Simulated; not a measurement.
# Strain and the band edges of ZrO2 (Cubic zirconia)

What does a small strain do to the gap and valleys of ZrO2 (Cubic zirconia)? The cell was relaxed beforehand at this level; its volume lies 0.3 % under that of the starting entry.

Method: DFT PBEsol, scalar-relativistic, plane waves, PAW; PAW set soft_1.

Most raw output is cut from this account.

The database entry behind the starting cell differs from later determinations by our own check (about 0.5 % short), so it need not match the best structure at ambient conditions.

### 1. The starting structure

The structure is cubic, space group Fm-3m (No. 225). Conventional cell: a = 5.064 Å, b = 5.064 Å, c = 5.064 Å, α = 90.00°, β = 90.00°, γ = 90.00°. Nearest to Zr lie 8 O at 2.19 Å. O has 4 Zr at 2.19 Å nearest. Farther neighbours and most contacts between anions are not listed.

### 2. Tighter thresholds

The runs that follow take small differences, which need a base closer to rest than an ordinary relaxation gives.

input.yaml reads:

```yaml
crystal:
  lattice:
    - [0.0, 2.5320992537, 2.5320992537]
    - [2.5320992537, 0.0, 2.5320992537]
    - [2.5320992537, 2.5320992537, 0.0]
  atoms:
    - { symbol: Zr, position: [0.0, 0.0, 0.0] }
    - { symbol: O, position: [0.25, 0.25, 0.25] }
    - { symbol: O, position: [0.75, 0.75, 0.75] }
kpoints:
  mp_grid: { grid: [6, 6, 6] }
hamiltonian:
  xc: pbesol
  pseudopotentials: { kind: paw, paw: { folder: soft_1 }, xc_functional: pbe }
scf:
  occupations: { method: fixed }
output:
  forces: true
  stress: true
  eigenvalues: true
  write_density: true
  write_potential: true
  elf: true
  volumetric_format: npy
basis:
  ecutwfc: 600.0
relax:
  adjacent_minimum: "off"
  f_tol: 0.001
  max_steps: 60
  cell: { stress_tol: 0.01 }
```

On the command line:

```sh
> dft run input.yaml --threads 8 --pin off --max-ram 16384MiB --backend cpu --events-out ev --progress --plain --runs-dir out
```

Wall time 0.71 s (8 threads of Arm Neoverse V1, shared host); peak memory 0.34 GiB.

Little changed from the start: no atom moved by 0.005 Å and no cell edge by 0.1 %.

A gap read on the k-mesh alone can miss the band edges.

This step gave:

| Property | Result |
| --- | --- |
| free energy | -5255.6672 eV |
| pressure | -6.42e-4 GPa |
| energy per atom | -1751.8891 eV |
| volume per atom | 10.82 Å³/atom |
| VBM k | 0, -0.5, -0.5 |
| CBM k | 0, 0, 0 |
| gap on the ground-state mesh | 3.331 eV |
| direct gap on the ground-state mesh | 3.763 eV |

### 3. Curvature at the band edges

Central differences along 13 directions give the curvature at each extremum. Two step lengths are used, which the caption names.

input.yaml, the sections that differ from step 2:

```yaml
scf:
  occupations: { method: gaussian, width: 0.01 }
  n_extra_bands: 9
output:
  eigenvalues: true
  eigenstates:
    kpoints:
      - [0.0, 0.0, 0.0]
      - [0.0, 0.003223969, 0.003223969]
      - [0.003223969, 0.0, 0.003223969]
      - [0.003223969, 0.003223969, 0.0]
      - [0.00227969, 0.00227969, 0.004559381]
      - [-0.00227969, 0.00227969, 0.0]
      - [0.00227969, 0.004559381, 0.00227969]
      - [-0.00227969, 0.0, 0.00227969]
      [... 257 more points cut here ...]
checkpoint:
  read: start.run
  write: ck
  compress: false
  write_wavefunctions: false
  write_every: 100000
# crystal, kpoints, hamiltonian, basis: as in step 2
# relax: removed
```

It took 1.6 s on 8 threads; peak memory 0.41 GiB; 10 s of CPU time.

This step gave:

- gap: 3.331 eV
- least direct gap at the extrema: 3.763 eV

Principal masses from central differences at 0.008 and 0.03 1/Å; none where several bands meet, where no mass tensor could be fitted or where the gap at the point is too small for a parabola. Band extrema:

| band | point | k1 | k2 | k3 | valleys in the zone | degeneracy | E - E_VBM (eV) | direct gap there (eV) | m1 (m_e) | m2 (m_e) | m3 (m_e) | DOS mass of one valley (m_e) | conductivity mass (m_e) | non-parabolicity (1/eV) |
| --- | --- | --- | --- | --- | --- | --- | --- | --- | --- | --- | --- | --- | --- | --- |
| conduction | Γ | 0 | 0 | 0 | 1 | 2 | 3.331 | 3.878 | - | - | - | - | - | - |
| conduction | X | 0 | -0.5 | -0.5 | 3 | 1 | 3.763 | 3.763 | 1.08 | 1.08 | 1.54 | 1.22 | 1.2 | - |
| conduction | Γ-K 0.66 | 0 | 0.2471 | -0.2471 | 12 | 1 | 3.789 | 4.386 | 0.992 | 2.02 | 2.22 | 1.64 | 1.54 | - |
| valence | X | 0 | -0.5 | -0.5 | 3 | 1 | 0 | 3.763 | 0.273 | 3.09 | 3.09 | 1.38 | 0.696 | - |
| valence | Γ-K 0.41 | 0 | 0.153 | -0.153 | 12 | 1 | -0.4665 | 4.265 | 0.368 | 3.96 | 4.44 | 1.86 | 0.938 | - |

The refined gap is 3.331 eV, within a few meV of the value on the ground-state mesh.

### 4. Strained cell: uniform, +0.5 %

Uniform scaling of the cell gives the volume potentials and the stiffness against it.

The cell differs from the one that the last finished run ended in (a 3.581 → 3.599 Å, b 3.581 → 3.599 Å, c 3.581 → 3.599 Å).

input.yaml reads:

```yaml
crystal:
  lattice:
    - [0.0, 2.54475975, 2.54475975]
    - [2.54475975, 0.0, 2.54475975]
    - [2.54475975, 2.54475975, 0.0]
  atoms:
    - { symbol: Zr, position: [0.0, 0.0, 0.0] }
    - { symbol: O, position: [0.25, 0.25, 0.25] }
    - { symbol: O, position: [0.75, 0.75, 0.75] }
kpoints:
  mp_grid: { grid: [6, 6, 6] }
hamiltonian:
  xc: pbesol
  pseudopotentials: { kind: paw, paw: { folder: soft_1 }, xc_functional: pbe }
scf:
  occupations: { method: gaussian, width: 0.01 }
  n_extra_bands: 7
output:
  forces: true
  stress: true
  eigenvalues: true
  eigenstates:
    kpoints:
      - [0.0, 0.0, 0.0]
      - [0.0, 0.5, 0.5]
      - [0.5, 0.0, 0.5]
      - [0.5, 0.5, 0.0]
      - [0.0, -0.247125765, 0.247133272]
      - [-0.247125765, 0.0, 0.247133272]
      - [-0.247125765, 0.247133272, 0.0]
      - [-0.247125765, -0.494259037, -0.247125765]
      - [-0.247125765, -0.247125765, -0.494259037]
      - [-0.494259037, -0.247125765, -0.247125765]
      - [0.0, 0.5, 0.5]
      - [0.5, 0.0, 0.5]
      - [0.5, 0.5, 0.0]
  write_potential: true
  volumetric_format: npy
basis:
  ecutwfc: 600.0
```

Elapsed: 0.56 s, on 8 threads; peak memory 0.33 GiB.

From the run's Fermi level; bands 1 to 12 are filled. Levels at the listed points:

| k1 | k2 | k3 | band 10 (eV) | band 11 (eV) | band 12 (eV) | band 13 (eV) | band 14 (eV) | band 15 (eV) |
| --- | --- | --- | --- | --- | --- | --- | --- | --- |
| 0 | 0 | 0 | -2.187 | -2.187 | -2.187 | 1.646 | 1.646 | 4.722 |
| 0 | 0.5 | 0.5 | -3.172 | -3.172 | -1.646 | 2.065 | 3.051 | 4.181 |
| 0.5 | 0 | 0.5 | -3.172 | -3.172 | -1.646 | 2.065 | 3.051 | 4.181 |
| 0.5 | 0.5 | 0 | -3.172 | -3.172 | -1.646 | 2.065 | 3.051 | 4.181 |
| 0 | -0.2471 | 0.2471 | -4.277 | -3.705 | -2.247 | 2.094 | 2.999 | 5.038 |
| -0.2471 | 0 | 0.2471 | -4.277 | -3.705 | -2.247 | 2.094 | 2.999 | 5.038 |
| -0.2471 | 0.2471 | 0 | -4.277 | -3.705 | -2.247 | 2.094 | 2.999 | 5.038 |
| -0.2471 | -0.4943 | -0.2471 | -4.277 | -3.705 | -2.247 | 2.094 | 2.999 | 5.038 |
| -0.2471 | -0.2471 | -0.4943 | -4.277 | -3.705 | -2.247 | 2.094 | 2.999 | 5.038 |
| -0.4943 | -0.2471 | -0.2471 | -4.277 | -3.705 | -2.247 | 2.094 | 2.999 | 5.038 |
| 0 | 0.5 | 0.5 | -3.172 | -3.172 | -1.646 | 2.065 | 3.051 | 4.181 |
| 0.5 | 0 | 0.5 | -3.172 | -3.172 | -1.646 | 2.065 | 3.051 | 4.181 |
| 0.5 | 0.5 | 0 | -3.172 | -3.172 | -1.646 | 2.065 | 3.051 | 4.181 |

The pressure is -3.69 GPa.

The run ends at a pressure of -3.69 GPa.

### 5. Strained cell: uniform, -0.5 %

The same strain reversed: the difference of the two runs gives the linear term.

The cell differs from the one that the last finished run ended in (a 3.599 → 3.563 Å, b 3.599 → 3.563 Å, c 3.599 → 3.563 Å).

input.yaml, as its differences from that of step 4:

```diff
@@ -2,5 +2,5 @@
   lattice:
-    - [0.0, 2.54475975, 2.54475975]
-    - [2.54475975, 0.0, 2.54475975]
-    - [2.54475975, 2.54475975, 0.0]
+    - [0.0, 2.5194387574, 2.5194387574]
+    - [2.5194387574, 0.0, 2.5194387574]
+    - [2.5194387574, 2.5194387574, 0.0]
   atoms:
```

Wall time 0.55 s (8 threads); peak memory 0.33 GiB; 2.4 s of CPU time.

From the run's Fermi level; bands 1 to 12 are filled. Levels at the listed points:

| k1 | k2 | k3 | band 10 (eV) | band 11 (eV) | band 12 (eV) | band 13 (eV) | band 14 (eV) | band 15 (eV) |
| --- | --- | --- | --- | --- | --- | --- | --- | --- |
| 0 | 0 | 0 | -2.238 | -2.238 | -2.238 | 1.685 | 1.685 | 4.904 |
| 0 | 0.5 | 0.5 | -3.256 | -3.256 | -1.685 | 2.131 | 3.17 | 4.415 |
| 0.5 | 0 | 0.5 | -3.256 | -3.256 | -1.685 | 2.131 | 3.17 | 4.415 |
| 0.5 | 0.5 | 0 | -3.256 | -3.256 | -1.685 | 2.131 | 3.17 | 4.415 |
| 0 | -0.2471 | 0.2471 | -4.387 | -3.79 | -2.28 | 2.152 | 3.118 | 5.23 |
| -0.2471 | 0 | 0.2471 | -4.387 | -3.79 | -2.28 | 2.152 | 3.118 | 5.23 |
| -0.2471 | 0.2471 | 0 | -4.387 | -3.79 | -2.28 | 2.152 | 3.118 | 5.23 |
| -0.2471 | -0.4943 | -0.2471 | -4.387 | -3.79 | -2.28 | 2.152 | 3.118 | 5.23 |
| -0.2471 | -0.2471 | -0.4943 | -4.387 | -3.79 | -2.28 | 2.152 | 3.118 | 5.23 |
| -0.4943 | -0.2471 | -0.2471 | -4.387 | -3.79 | -2.28 | 2.152 | 3.118 | 5.23 |
| 0 | 0.5 | 0.5 | -3.256 | -3.256 | -1.685 | 2.131 | 3.17 | 4.415 |
| 0.5 | 0 | 0.5 | -3.256 | -3.256 | -1.685 | 2.131 | 3.17 | 4.415 |
| 0.5 | 0.5 | 0 | -3.256 | -3.256 | -1.685 | 2.131 | 3.17 | 4.415 |

The pressure is 3.95 GPa.

The run ends at a pressure of 3.95 GPa.

### 6. Strained cell: along z, +0.5 %

A stretch along z lowers the symmetry: it can split degenerate edges and shift valleys on the z axis against those on x and y.

The cell differs from the one that the last finished run ended in (a 3.563 → 3.590 Å, b 3.563 → 3.590 Å, c 3.563 → 3.581 Å).

input.yaml, as its differences from that of step 5:

```diff
@@ -2,5 +2,5 @@
   lattice:
-    - [0.0, 2.5194387574, 2.5194387574]
-    - [2.5194387574, 0.0, 2.5194387574]
-    - [2.5194387574, 2.5194387574, 0.0]
+    - [0.0, 2.5320992537, 2.54475975]
+    - [2.5320992537, 0.0, 2.54475975]
+    - [2.5320992537, 2.5320992537, 0.0]
   atoms:
```

Wall time 0.68 s (8 threads); peak memory 0.35 GiB.

From the run's Fermi level; bands 1 to 12 are filled. Levels at the listed points:

| k1 | k2 | k3 | band 10 (eV) | band 11 (eV) | band 12 (eV) | band 13 (eV) | band 14 (eV) | band 15 (eV) |
| --- | --- | --- | --- | --- | --- | --- | --- | --- |
| 0 | 0 | 0 | -2.244 | -2.179 | -2.179 | 1.638 | 1.686 | 4.786 |
| 0 | 0.5 | 0.5 | -3.248 | -3.16 | -1.638 | 2.091 | 3.095 | 4.283 |
| 0.5 | 0 | 0.5 | -3.248 | -3.16 | -1.638 | 2.091 | 3.095 | 4.283 |
| 0.5 | 0.5 | 0 | -3.182 | -3.182 | -1.692 | 2.084 | 3.094 | 4.215 |
| 0 | -0.2471 | 0.2471 | -4.315 | -3.724 | -2.237 | 2.103 | 3.043 | 5.125 |
| -0.2471 | 0 | 0.2471 | -4.315 | -3.724 | -2.237 | 2.103 | 3.043 | 5.125 |
| -0.2471 | 0.2471 | 0 | -4.299 | -3.741 | -2.289 | 2.143 | 3.038 | 5.064 |
| -0.2471 | -0.4943 | -0.2471 | -4.315 | -3.724 | -2.237 | 2.103 | 3.043 | 5.125 |
| -0.2471 | -0.2471 | -0.4943 | -4.299 | -3.741 | -2.289 | 2.143 | 3.038 | 5.064 |
| -0.4943 | -0.2471 | -0.2471 | -4.315 | -3.724 | -2.237 | 2.103 | 3.043 | 5.125 |
| 0 | 0.5 | 0.5 | -3.248 | -3.16 | -1.638 | 2.091 | 3.095 | 4.283 |
| 0.5 | 0 | 0.5 | -3.248 | -3.16 | -1.638 | 2.091 | 3.095 | 4.283 |
| 0.5 | 0.5 | 0 | -3.182 | -3.182 | -1.692 | 2.084 | 3.094 | 4.215 |

At this level the gap is 3.28 eV on the k-mesh of the self-consistent run, which can miss the band edges.

### 7. Strained cell: along z, -0.5 %

The cell differs from the one that the last finished run ended in (a 3.590 → 3.572 Å, b 3.590 → 3.572 Å, γ 59.8 → 60.2°).

input.yaml, as its differences from that of step 6:

```diff
@@ -2,4 +2,4 @@
   lattice:
-    - [0.0, 2.5320992537, 2.54475975]
-    - [2.5320992537, 0.0, 2.54475975]
+    - [0.0, 2.5320992537, 2.5194387574]
+    - [2.5320992537, 0.0, 2.5194387574]
     - [2.5320992537, 2.5320992537, 0.0]
```

Run time: 0.66 s. Hardware: 8 threads; peak memory 0.35 GiB; 3.3 s of CPU time.

From the run's Fermi level; bands 1 to 12 are filled. Levels at the listed points:

| k1 | k2 | k3 | band 10 (eV) | band 11 (eV) | band 12 (eV) | band 13 (eV) | band 14 (eV) | band 15 (eV) |
| --- | --- | --- | --- | --- | --- | --- | --- | --- |
| 0 | 0 | 0 | -2.249 | -2.249 | -2.183 | 1.641 | 1.69 | 4.837 |
| 0 | 0.5 | 0.5 | -3.272 | -3.182 | -1.697 | 2.098 | 3.125 | 4.306 |
| 0.5 | 0 | 0.5 | -3.272 | -3.182 | -1.697 | 2.098 | 3.125 | 4.306 |
| 0.5 | 0.5 | 0 | -3.249 | -3.249 | -1.641 | 2.107 | 3.123 | 4.375 |
| 0 | -0.2471 | 0.2471 | -4.351 | -3.773 | -2.292 | 2.14 | 3.07 | 5.139 |
| -0.2471 | 0 | 0.2471 | -4.351 | -3.773 | -2.292 | 2.14 | 3.07 | 5.139 |
| -0.2471 | 0.2471 | 0 | -4.367 | -3.756 | -2.24 | 2.1 | 3.075 | 5.2 |
| -0.2471 | -0.4943 | -0.2471 | -4.351 | -3.773 | -2.292 | 2.14 | 3.07 | 5.139 |
| -0.2471 | -0.2471 | -0.4943 | -4.367 | -3.756 | -2.24 | 2.1 | 3.075 | 5.2 |
| -0.4943 | -0.2471 | -0.2471 | -4.351 | -3.773 | -2.292 | 2.14 | 3.07 | 5.139 |
| 0 | 0.5 | 0.5 | -3.272 | -3.182 | -1.697 | 2.098 | 3.125 | 4.306 |
| 0.5 | 0 | 0.5 | -3.272 | -3.182 | -1.697 | 2.098 | 3.125 | 4.306 |
| 0.5 | 0.5 | 0 | -3.249 | -3.249 | -1.641 | 2.107 | 3.123 | 4.375 |

The run ends at a pressure of 1.29 GPa.

### 8. Strained cell: shear along [111], +0.5 %

A shear along [111] gives the trigonal potential and C44. The ions follow it, since the sublattices can shift against each other.

The cell differs from the one that the last finished run ended in (a 3.572 → 3.599 Å, b 3.572 → 3.599 Å, c 3.581 → 3.599 Å, α 59.9 → 59.3°, β 59.9 → 59.3°, γ 60.2 → 59.3°).

input.yaml, as its differences from that of step 7:

```diff
@@ -2,5 +2,5 @@
   lattice:
-    - [0.0, 2.5320992537, 2.5194387574]
-    - [2.5320992537, 0.0, 2.5194387574]
-    - [2.5320992537, 2.5320992537, 0.0]
+    - [0.0253209925, 2.54475975, 2.54475975]
+    - [2.54475975, 0.0253209925, 2.54475975]
+    - [2.54475975, 2.54475975, 0.0253209925]
   atoms:
@@ -40 +40,5 @@
   ecutwfc: 600.0
+relax:
+  adjacent_minimum: "off"
+  f_tol: 0.002
+  max_steps: 30
```

The job ended after 1.3 s (8 threads; peak memory 0.38 GiB).

From the run's Fermi level; bands 1 to 12 are filled. Levels at the listed points:

| k1 | k2 | k3 | band 10 (eV) | band 11 (eV) | band 12 (eV) | band 13 (eV) | band 14 (eV) | band 15 (eV) |
| --- | --- | --- | --- | --- | --- | --- | --- | --- |
| 0 | 0 | 0 | -2.224 | -2.224 | -2.191 | 1.666 | 1.666 | 4.813 |
| 0 | 0.5 | 0.5 | -3.265 | -3.165 | -1.666 | 2.098 | 3.113 | 4.286 |
| 0.5 | 0 | 0.5 | -3.265 | -3.165 | -1.666 | 2.098 | 3.113 | 4.286 |
| 0.5 | 0.5 | 0 | -3.265 | -3.165 | -1.666 | 2.098 | 3.113 | 4.286 |
| 0 | -0.2471 | 0.2471 | -4.359 | -3.736 | -2.282 | 2.163 | 3.046 | 5.147 |
| -0.2471 | 0 | 0.2471 | -4.359 | -3.736 | -2.282 | 2.163 | 3.046 | 5.147 |
| -0.2471 | 0.2471 | 0 | -4.359 | -3.736 | -2.282 | 2.163 | 3.046 | 5.147 |
| -0.2471 | -0.4943 | -0.2471 | -4.304 | -3.758 | -2.248 | 2.087 | 3.072 | 5.113 |
| -0.2471 | -0.2471 | -0.4943 | -4.304 | -3.758 | -2.248 | 2.087 | 3.072 | 5.113 |
| -0.4943 | -0.2471 | -0.2471 | -4.304 | -3.758 | -2.248 | 2.087 | 3.072 | 5.113 |
| 0 | 0.5 | 0.5 | -3.265 | -3.165 | -1.666 | 2.098 | 3.113 | 4.286 |
| 0.5 | 0 | 0.5 | -3.265 | -3.165 | -1.666 | 2.098 | 3.113 | 4.286 |
| 0.5 | 0.5 | 0 | -3.265 | -3.165 | -1.666 | 2.098 | 3.113 | 4.286 |

[end of part 1 of 2]

[Launcher and loader lines and one remark on files are left out of these logs.]

[Logs are printed without paths, hosts, clocks, repeated set-up lines and the standing remarks that a program may print on its own settings, such as how far it seeks lower states.]

[Hosts, paths, dates, database ids (printed as entryN), source tags and the programs' standing remarks are cut or masked in the printed files.]
